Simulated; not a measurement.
**Bilayer CoSI: surface electronic structure**

Wanted: the bands by layer, the work function or ionisation potential, and valence spectra of bilayer CoSI. Spin–orbit coupling is left out of the bands unless a step names it.

Program: an electronic-structure code. Level of theory: DFT, LDA, plane-wave PAW, default files, scalar-relativistic. Results are calculated unless marked as measured.

**1. The starting structure**

The structure is monoclinic, space group Cm (No. 8). The conventional cell has a = 6.150 Å, b = 3.549 Å, c = 6.117 Å, α = 90.00°, β = 103.67°, γ = 90.00°. I has 3 Co at 2.60 to 2.62 Å nearest. Nearest to Co lie 3 S at 2.30 Å and 3 I at 2.60 to 2.62 Å. Nearest to S lie 3 Co at 2.30 Å. Farther neighbours and most contacts between anions are not listed.

**2. The crystal that the slab is cut from**

The crystal itself, as given and without relaxation, is the reference for what the surface changes.

File input.yaml:

```yaml
crystal:
  lattice:
    - [3.075188, -1.774254, 0.0]
    - [3.075188, 1.774254, 0.0]
    - [-1.445951, 0.0, 5.943419]
  atoms:
    - { symbol: I, position: [0.723982, 0.723982, 0.239971] }
    - { symbol: Co, position: [0.995938, 0.995938, 0.967992], spin: 2.0 }
    - { symbol: S, position: [0.288005, 0.288005, 0.792036] }
magnetization:
  spin_polarized: true
kpoints:
  mp_grid: { grid: [14, 14, 8] }
scf:
  occupations: { method: fermi_dirac, width: 0.05 }
  n_extra_bands: 12
hamiltonian:
  xc: lda
  pseudopotentials: { kind: paw }
output:
  forces: true
  stress: true
  efg: { contact_densities: true }
  dos:
    projected: true
    de: 0.05
    e_range: [-30, 12]
    nscf_kmesh: { grid: [18, 18, 10] }
```

Command:

```bash
dft run input.yaml --threads 4 --pin off --max-ram 12288MiB --backend cpu --events-out ev --progress --plain --runs-dir out
```

Numbers of over 12 decimals in the logs are rounded to 6 here.

Output:

```text
scf.n_extra_bands = 12 over 20 filled bands (N_el = 40.0): the run solves 32 bands
I: output.efg is read without spin–orbit coupling, which moves field gradients at and beside such atoms by some per cent and up to a factor of two; PAW files take it under magnetization.noncollinear and magnetization.spin_orbit
Engine: dft, x86_64-unknown-linux-gnu
Pseudopotentials: kind: paw
Pseudopotential: I, paw, valence charge 17, recommended cutoff 420 eV (normal), I.paw
Pseudopotential: Co, paw, valence charge 17, recommended cutoff 420 eV (normal), Co.paw
Pseudopotential: S, paw, valence charge 6, recommended cutoff 420 eV (normal), S.paw
Functional definition: SPW92
  exchange = slater_x
  correlation = pw_c
Crystal: 3 atoms, lattice volume = 64.857 Å³
Basis set: ecut = 420 eV, 1255 PW (Γ)
Bands: 32, of which v1, the nominal top of the filled ones, is band 20 counted from 1 (19 counted from 0)
Symmetry: 2 space group operations
Space group: Cm (ITA 8), of the structure as read, at distance tolerance 4.0e-5 Å
Magnetic group: BNS 8.32 (UNI 39), of the structure as read, at distance tolerance 4.0e-5 Å
k-points: 429 of 1568 (time reversal used)
Non-local potential: I, projectors of the file, l = 0: 2, l = 1: 2, l = 2: 2, l = 3: 2
Non-local potential: Co, projectors of the file, l = 0: 3, l = 1: 2, l = 2: 3, l = 3: 1
Non-local potential: S, projectors of the file, l = 0: 2, l = 1: 2, l = 2: 2
PAW form: soft (Blöchl's): semilocal exchange-correlation on the pseudo side does not see the compensation charge
PAW frozen core: I, regenerated for the run's functional, and the local potential with it (the file was generated under x = pbe(κ = 0.804, μ = 0.219515), c = pbe(β = 0.066725))
PAW frozen core: Co, regenerated for the run's functional, and the local potential with it (the file was generated under x = pbe(κ = 0.804, μ = 0.219515), c = pbe(β = 0.066725))
PAW frozen core: S, regenerated for the run's functional, and the local potential with it (the file was generated under x = pbe(κ = 0.804, μ = 0.219515), c = pbe(β = 0.066725))
PAW one-centre angular grid: I, 590 points (default); XC on 64 Gauss nodes
PAW one-centre angular grid: Co, 590 points (default); XC on 64 Gauss nodes
PAW one-centre angular grid: S, 110 points (default); XC on 64 Gauss nodes
Initial density: superposition of atomic densities (chi_scale 0.1, normalization cell, long waves kept (reshape's long-wave potential 0.06 eV rms))
Starting moments: Σ|m| = 2 μB on 1 of 3 sites
Initial wavefunctions: pseudopotential atomic-orbital guess
Functional: x = slater, c = lda
SCF iter   1: F=—  HF=-13288.517281 eV  |F-HF|=—  |Δ(HF+E_count)|=         —  Δρ=1.37e-1 (↑7.44e-2 ↓1.37e-1)  dr2=1.41e1  dr2_m=5.97e0  M=0.136 μB ∫|m|=0.288 μB  β_m=0.30  ethr=3.10e-3  ⟨swp⟩=6.5  Hψ=136303  notcnv=0  defer=1135
Mixer restart at iter 1: flushing history
preconditioner: auto → Kerker (q_TF=auto, 2.517 Å⁻¹)  [metal: Δε(μ)=0.004 eV  Ē_g=12.576 eV  σ=0.050 eV  W_gap=0.02  n_scr=20 (ndim 8)  ℏωp=21.6 eV  f_vac=0.046  D(μ)=1.38/eV (n_scr^D=2)]
spin=Collinear: Kerker preconditioning applied to the charge; magnetization (m = ρ↑ − ρ↓) channel mixes plain (no charge-response kernel on spin).
SCF iter   2: F=—  HF=-13289.178756 eV  |F-HF|=—  |Δ(HF+E_count)|=   6.61e-1  Δρ=8.53e-2 (↑6.86e-2 ↓8.53e-2)  dr2=6.76e0  dr2_m=3.12e0  M=0.132 μB ∫|m|=0.236 μB  β_m=0.61  ethr=3.10e-3  ⟨swp⟩=2.9  Hψ=51365  notcnv=0  defer=2940
SCF iter   3: F=—  HF=-13289.117802 eV  |F-HF|=—  |Δ(HF+E_count)|=   6.10e-2  Δρ=5.19e-2 (↑2.68e-2 ↓5.19e-2)  dr2=4.07e0  dr2_m=9.74e-2  M=0.041 μB ∫|m|=0.069 μB  β_m=0.50  ethr=3.10e-3  ⟨swp⟩=3.3  Hψ=58376  notcnv=0  defer=2946
SCF iter   4: F=—  HF=-13288.543728 eV  |F-HF|=—  |Δ(HF+E_count)|=   5.74e-1  Δρ=1.05e-2 (↑1.05e-2 ↓7.71e-3)  dr2=2.55e-1  dr2_m=2.55e-3  M=0.012 μB ∫|m|=0.021 μB  β_m=0.73  ethr=3.10e-3  ⟨swp⟩=3.1  Hψ=56383  notcnv=0  defer=2812
SCF iter   5: F=—  HF=-13288.566494 eV  |F-HF|=—  |Δ(HF+E_count)|=   2.28e-2  Δρ=1.19e-2 (↑9.16e-3 ↓1.19e-2)  dr2=2.15e-1  dr2_m=1.26e-3  M=-0.007 μB ∫|m|=0.008 μB  β_m=0.86  ethr=6.38e-4  ⟨swp⟩=2.3  Hψ=44879  notcnv=0  defer=2802
SCF iter   6: F=—  HF=-13288.582680 eV  |F-HF|=—  |Δ(HF+E_count)|=   1.62e-2  Δρ=2.30e-3 (↑2.30e-3 ↓1.66e-3)  dr2=1.25e-2  dr2_m=9.74e-5  M=0.003 μB ∫|m|=0.005 μB  β_m=0.86  ethr=5.37e-4  ⟨swp⟩=2.1  Hψ=38133  notcnv=0  defer=2805
SCF iter   7: F=—  HF=-13288.580848 eV  |F-HF|=—  |Δ(HF+E_count)|=   1.83e-3  Δρ=2.69e-3 (↑2.45e-3 ↓2.69e-3)  dr2=1.41e-2  dr2_m=8.91e-6  M=0.001 μB ∫|m|=0.001 μB  β_m=0.86  ethr=3.11e-5  ⟨swp⟩=2.0  Hψ=58901  notcnv=0  defer=2787
SCF iter   8: F=—  HF=-13288.580926 eV  |F-HF|=—  |Δ(HF+E_count)|=   7.85e-5  Δρ=8.52e-4 (↑8.52e-4 ↓4.50e-4)  dr2=1.48e-3  dr2_m=2.94e-5  M=-0.001 μB ∫|m|=0.002 μB  β_m=0.88  ethr=3.11e-5  ⟨swp⟩=2.0  Hψ=35238  notcnv=0  defer=2783
SCF iter   9: F=—  HF=-13288.580738 eV  |F-HF|=—  |Δ(HF+E_count)|=   1.88e-4  Δρ=1.87e-4 (↑1.11e-4 ↓1.87e-4)  dr2=4.28e-5  dr2_m=5.04e-6  M=-0.001 μB ∫|m|=0.001 μB  β_m=0.94  ethr=3.70e-6  ⟨swp⟩=2.1  Hψ=44602  notcnv=0  defer=2787
SCF iter  10: F=—  HF=-13288.580735 eV  |F-HF|=—  |Δ(HF+E_count)|=   3.15e-6  Δρ=1.48e-4 (↑1.31e-4 ↓1.48e-4)  dr2=4.46e-5  dr2_m=5.00e-8  M=0.000 μB ∫|m|=0.000 μB  β_m=0.97  ethr=1.07e-7  ⟨swp⟩=2.7  Hψ=44349  notcnv=0  defer=2787
SCF iter  11: F=—  HF=-13288.580736 eV  |F-HF|=—  |Δ(HF+E_count)|=   7.43e-7  Δρ=1.88e-5 (↑1.41e-5 ↓1.88e-5)  dr2=1.74e-6  dr2_m=7.09e-9  M=0.000 μB ∫|m|=0.000 μB  β_m=0.98  ethr=1.07e-7  ⟨swp⟩=1.9  Hψ=28984  notcnv=0  defer=2787
SCF iter  12: F=—  HF=-13288.580736 eV  |F-HF|=—  |Δ(HF+E_count)|=   1.54e-7  Δρ=1.58e-5 (↑1.58e-5 ↓1.41e-5)  dr2=5.34e-7  dr2_m=4.57e-10  M=0.000 μB ∫|m|=0.000 μB  β_m=0.99  ethr=4.34e-9  ⟨swp⟩=2.3  Hψ=43346  notcnv=0  defer=2787
SCF iter  13: F=—  HF=-13288.580736 eV  |F-HF|=—  |Δ(HF+E_count)|=   4.31e-8  Δρ=4.37e-6 (↑3.91e-6 ↓4.37e-6)  dr2=6.60e-8  dr2_m=4.60e-11  M=0.000 μB ∫|m|=0.000 μB  β_m=0.94  ethr=1.34e-9  ⟨swp⟩=2.0  Hψ=30465  notcnv=0  defer=2787
SCF iter  14: F=—  HF=-13288.580736 eV  |F-HF|=—  |Δ(HF+E_count)|=   4.44e-9  Δρ=2.62e-6 (↑2.36e-6 ↓2.62e-6)  dr2=1.68e-8  dr2_m=1.16e-11  M=0.000 μB ∫|m|=0.000 μB  β_m=0.93  ethr=1.65e-10  ⟨swp⟩=1.6  Hψ=34006  notcnv=0  defer=2787
SCF iter  15: F=-13288.580736 eV  HF=-13288.580736 eV  |F-HF|=1.22e-8  |Δ(HF+E_count)|=  7.11e-10  Δρ=2.54e-6 (↑2.48e-6 ↓2.54e-6)  dr2=1.33e-8  dr2_m=6.38e-13  M=-0.000 μB ∫|m|=0.000 μB  ethr=4.21e-11  ⟨swp⟩=10.3  Hψ=142053  notcnv=0
SCF 1 converged in 15 iterations: F = -13288.580736 eV  dr2 = 1.33e-8
  greatest PAW one-centre occupation: 1.001 electrons in one spin orbital (limit 2), on the Co atom at site 1 (counted from 0), in its partial waves of l = 1
WARN: the starting moments were not kept: the SCF closed with an absolute magnetisation of 1.0e-6 μB, where they sum to 2 μB in size (1 site). That is at most 0.1 of that sum. Measured as dr2_m measures the in/out step, that magnetisation stands 1.8e-12 eV from none, at or under the dr2_threshold of 1.0e-7 eV: it is no larger than a step whose dr2_m would equal this threshold. The system may hold no moment; this SCF  [...]
NSCF: frozen V_eff on 866 k-points
SCF converged after 15 iterations
Magnetization: -0.0000 μB (20.0000 up, 20.0000 down)
Absolute magnetization: 0.0000 μB (∫|ρ↑−ρ↓|, with the PAW one-centre terms)
Spin contamination: 0.0000 ħ² per cell (⟨S²⟩ above its minimum at these occupations)
Per-site moments (μB) at R_I (Å): [(2.651626894281129e-8, 1.074059), (-8.180684167773543e-7, 0.948850), (7.559671303588072e-8, 0.948850)]
Free energy (F): -13288.580736 eV
Harris-Foulkes:  -13288.580736 eV  (|F-HF|=1.22e-8)
Internal energy: -13288.564850 eV  (E = F + TS)
E sigma→0 (E₀):  -13288.572793 eV
Entropy (-TS):   -0.015885 eV (-5.295 meV/atom)
Fermi energy:    9.303754 eV
--- Per-component energies (eV) ---
  E_band       = -725.095779
  E_kinetic    = 749.723905
  E_local      = -6792.706878  (includes V_loc(G=0)·N_el)
  E_nonlocal   = 406.008714
  E_hartree    = 3123.302727
  E_xc         = -380.289219
  E_vxc        = -419.860683  (∫ρ·V_xc dr)
  E_paw        = -6681.594055  (= ΣΔE_a)
  E_vpaw       = -914.875573  (= ΣTr[D̂ρ^β])
  E_aug_tail   = 0.000076  (compensation charges beyond the density's cutoff)
  E_ewald      = -3714.362784
  E_core_change = 1.352663  (= ΣΔE_core)
  E_smearing   = -0.015885  (= −TS)
  E_closure    = 0.000000  (closes the sum)
  Σ components = -13288.580736   (vs F -13288.580736, Δ=0.00e0)
--- Forces (eV/Å), atoms counted from 1 ---
  atom   1  I      0.03114022     0.00000000    -0.47766804
  atom   2  Co    -0.02076871    -0.00000000    -0.14504460
  atom   3  S     -0.01036890     0.00000000     0.62271814
  max |Σ_I F_I| component: 5.50e-6 eV/Å
--- Stress (GPa, compression-positive) ---
       -7.263314       0.000000       0.060876
        0.000000      -7.094414       0.000000
        0.060876       0.000000      -5.955781
  P = ⅓ Tr σ = -6.7712 GPa (-67.712 kbar)
--- PAW observables at the nuclei: V_zz in 10²¹ V/m², potentials from the cell's mean, atoms counted from 1 ---
  atom   1  I  V_zz =   +12.821747   η = 0.1579   by run symmetry: allowed
            electrostatic potential = -8889.109828 V   contact ρ = 1597675.782229 e/Å³   contact ρ_s (e/Å³): all electrons -0.000001, valence -0.000002
  atom   2  Co V_zz =    +0.313875   η = 0.6829   by run symmetry: allowed
            electrostatic potential = -3384.303609 V   contact ρ = 114047.341479 e/Å³   contact ρ_s (e/Å³): all electrons -0.000000, valence -0.000003
  atom   3  S  V_zz =    -3.505288   η = 0.0587   by run symmetry: allowed
            electrostatic potential = -1635.195339 V   contact ρ = 19608.181819 e/Å³   contact ρ_s (e/Å³): all electrons -0.000001, valence -0.000001
--- Band table (eV; the first three rows and the last of 858) ---
  k-point 0 ↑: bands = [... 16 lower, 7.7768, 8.7971, 8.9027, 9.4452, 10.7572, 10.8697, 13.9756, 14.8469, ... 8 higher]
  k-point 1 ↑: bands = [... 16 lower, 7.7775, 8.7995, 8.8678, 9.3168, 10.7904, 10.8630, 14.0616, 15.0235, ... 8 higher]
  k-point 2 ↑: bands = [... 16 lower, 7.7792, 8.7878, 8.8039, 9.0878, 10.8470, 10.8663, 14.2240, 15.4564, ... 8 higher]
  k-point 428 ↓: bands = [... 16 lower, 6.6752, 8.1822, 8.2078, 8.3558, 9.8035, 10.2344, 13.4935, 15.1470, ... 8 higher]
```

Run time: 58 s. Hardware: 4 threads of Intel Xeon 6975P-C (Granite Rapids), shared host; peak memory 1.8 GiB; 3.8 min of CPU time.

This step gave:

```
free energy                                    : -13288.5807 eV
energy at zero smearing                        : -13288.5728 eV
smearing term TS                               : 0.01589 eV
Fermi energy                                   : 9.304 eV
symmetry operations                            : 2
pressure                                       : -6.771 GPa
zero of energy                                 : Fermi level
share of occupied states in no projected shell : 0.0121 of the occupied states in the window
DOS at the Fermi level                         : 1.921 states/eV/cell
```

This run's widths, added to any smearing of the DOS itself: Gaussian 0.2 eV, Lorentzian 0.1 eV. The intensity by binding energy, zero at the Fermi level; values in % of the maximum within 13 eV:

```
binding energy (eV)  21.2 eV  40.8 eV  900 eV  1486.7 eV  5414.7 eV
               -1.0    0.567    0.435   0.501      0.471      0.249
               -0.5     1.14    0.888    1.02      0.943      0.478
                0.0     13.7     9.13    10.8       10.1       5.04
                0.5     51.5     37.9    43.5       41.6       22.8
                1.0     54.4     82.5    83.4       66.7       19.6
                1.5     11.7     14.5    15.1       12.6       4.60
                2.0     34.2     17.6    22.4       23.5       15.8
                2.5     66.8     24.3    35.2       39.7       29.1
                3.0     55.1     15.3    24.8       30.4       25.4
                3.5     82.5     34.4    46.9       49.2       31.4
                4.0     47.6     15.1    23.0       26.7       20.5
                4.5     32.4     7.01    13.1       18.2       17.8
                5.0     66.0     12.0    25.4       36.5       36.9
                5.5     45.2     7.58    16.8       25.4       27.2
                6.0     37.8     5.74    13.5       22.3       25.7
                6.5     20.1     3.06    7.14       11.8       13.7
                7.0     1.52    0.303   0.621      0.935       1.01
                7.5    0.645    0.160   0.306      0.434      0.445
                8.0    0.407    0.116   0.220      0.306      0.311
                8.5    0.290   0.0934   0.182      0.252      0.260
                9.0    0.220   0.0806   0.166      0.233      0.246
                9.5    0.175   0.0744   0.166      0.238      0.258
               10.0    0.143   0.0742   0.183      0.269      0.301
               10.5    0.119   0.0827   0.228      0.344      0.391
               11.0    0.101    0.109   0.334      0.516      0.587
               11.5        -    0.196   0.644       1.00       1.12
               12.0        -    0.782    2.60       4.02       4.18
               12.5        -     18.7    61.5       94.9       95.1
               13.0        -     3.46    13.7       22.2       26.7
               13.5        -     2.95    25.6       46.8       82.9
               14.0        -     1.67    13.1       23.9       41.1
               14.5        -     1.26    9.65       17.5       29.8
               15.0        -    0.742    5.64       10.2       17.3
               15.5        -   0.0735   0.413      0.723       1.16
               16.0        -   0.0425   0.196      0.333      0.507
               16.5        -   0.0315   0.128      0.213      0.313
```

Recipe: projected DOS times atomic cross section and asymmetry factor (linear light, 30° from the polarisation), occupied states only, Fermi edge at 20 K, a Lorentzian width of 0.1 eV growing by 0 eV per eV of binding energy, and a resolution of 0.2 eV. Curves are cut 10 eV under the photon energy, above any shell that the free atom's threshold puts out of reach, or at the lower edge of the window: 11.2 eV at 21.2 eV, 16.6 eV at 40.8 eV, 16.6 eV at 900 eV, 16.6 eV at 1486.7 eV and 16.6 eV at 5414.7 eV. Matrix elements of the solid and inelastic losses aren't modelled, nor non-dipole terms, which matter above 3 keV.

Share of each shell in the spectrum's area (%), by photon energy:

```
shell  21.2 eV  40.8 eV  900 eV  1486.7 eV  5414.7 eV
 I 5s      0.0      1.4    10.9       16.7       33.5
 I 5p     57.8     12.6    20.4       31.3       42.5
Co 4s      0.1      0.5     1.3        1.9        2.7
Co 3d     13.5     74.9    44.2       25.8        3.0
 S 3s      0.0      6.2    13.1       16.5       16.3
 S 3p     28.5      4.4     9.9        7.6        1.9
```

Cross sections used, in Mb an electron:

```
shell  21.2 eV  40.8 eV  900 eV  1486.7 eV  5414.7 eV
 I 5s        -    0.050  0.0023     9.6e-4     8.5e-5
 I 5p      1.9     0.19  0.0018     7.5e-4     4.8e-5
Co 4s    0.043    0.056  8.8e-4     3.4e-4     2.2e-5
Co 3d     0.70      1.3  0.0030     5.2e-4     3.3e-6
 S 3s        -     0.21  0.0028     9.8e-4     4.3e-5
 S 3p      1.1     0.14  0.0011     2.5e-4     3.5e-6
```

The starting moments died away, so the state found is non-magnetic. At the Fermi level the DOS is 1.92 states/eV a cell, and on the broadened curves Co 3d holds 52 % of the total there.

[end of part 1 of 4]

[Logs are printed without paths, hosts, clocks, repeated set-up lines and the standing remarks that a program may print on its own settings, such as how far it seeks lower states.]

[Hosts, paths, dates, database ids (printed as entryN), source tags and the programs' standing remarks are cut or masked in the printed files.]

[Maps of the electrostatic potential energy from the program leave out the sawtooth potential of an applied field or a dipole correction, so their vacuum need not be flat; work functions include it.]
